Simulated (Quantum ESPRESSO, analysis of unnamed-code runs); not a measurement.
# Calculated records

**MgO (Fm-3m):H_i (+1), modes by finite differences (Quantum ESPRESSO)**

The cell holds 55 atoms: 27 Mg, 27 O and 1 H. Cell: a = 8.941 Å, b = 8.941 Å, c = 8.941 Å, α = 60.0°, β = 60.0°, γ = 60.0°. It derives from MgO. Nearest the centre at fractional (0.579, 0.421, 0.421): H55 at 0.91 Å, O28 at 0.98 Å, Mg45 at 1.29 Å, O26 at 2.31 Å, O22 at 2.31 Å, Mg51 at 2.39 Å, O44 at 2.39 Å, Mg47 at 2.39 Å. The cell carries charge +1.

* method: Quantum ESPRESSO plane-wave DFT, PBEsol, GBRV 1.5 PBEsol potentials; relaxation of all atoms of a defect supercell at fixed charge in a uniform background (and 2 further levels or steps)
* program: Quantum ESPRESSO 7.5 and analysis of the unnamed code runs 0.2.0
* settings of one run: cutoff 612.256 eV, 224 bands, valence H: 1.0, O: 6.0, Mg: 10.0 e, potential kinds H: us, O: us, Mg: us
* cost: 31 runs, 32 min in all on 4 MPI ranks of Arm Neoverse V1, shared host (the runs of this entry)
* notes: The cell carries charge +1 in a uniform background. Limits: harmonic modes at zero temperature, one cell at the zone centre, and PBEsol’s own bond lengths, which move frequencies by a few per cent; hydrogen in a bridge or a short hydrogen bond is strongly anharmonic, and modes on the outer displaced atoms depend on the cut.
* atoms displaced: 5
* highest modes: 3406, 1112, 1106, 457 cm⁻¹
* highest mode lies on: H55, share 0.94

The highest mode lies at 3406 cm⁻¹, with a share of 0.94 on H55. In the relaxed cell the nearest neighbours of H55 are O28 at 1.00 Å, Mg33 at 1.92 Å and Mg29 at 1.92 Å.

[Hosts, paths, dates, database ids (printed as entryN), source tags and the programs' standing remarks are cut or masked in the printed files.]
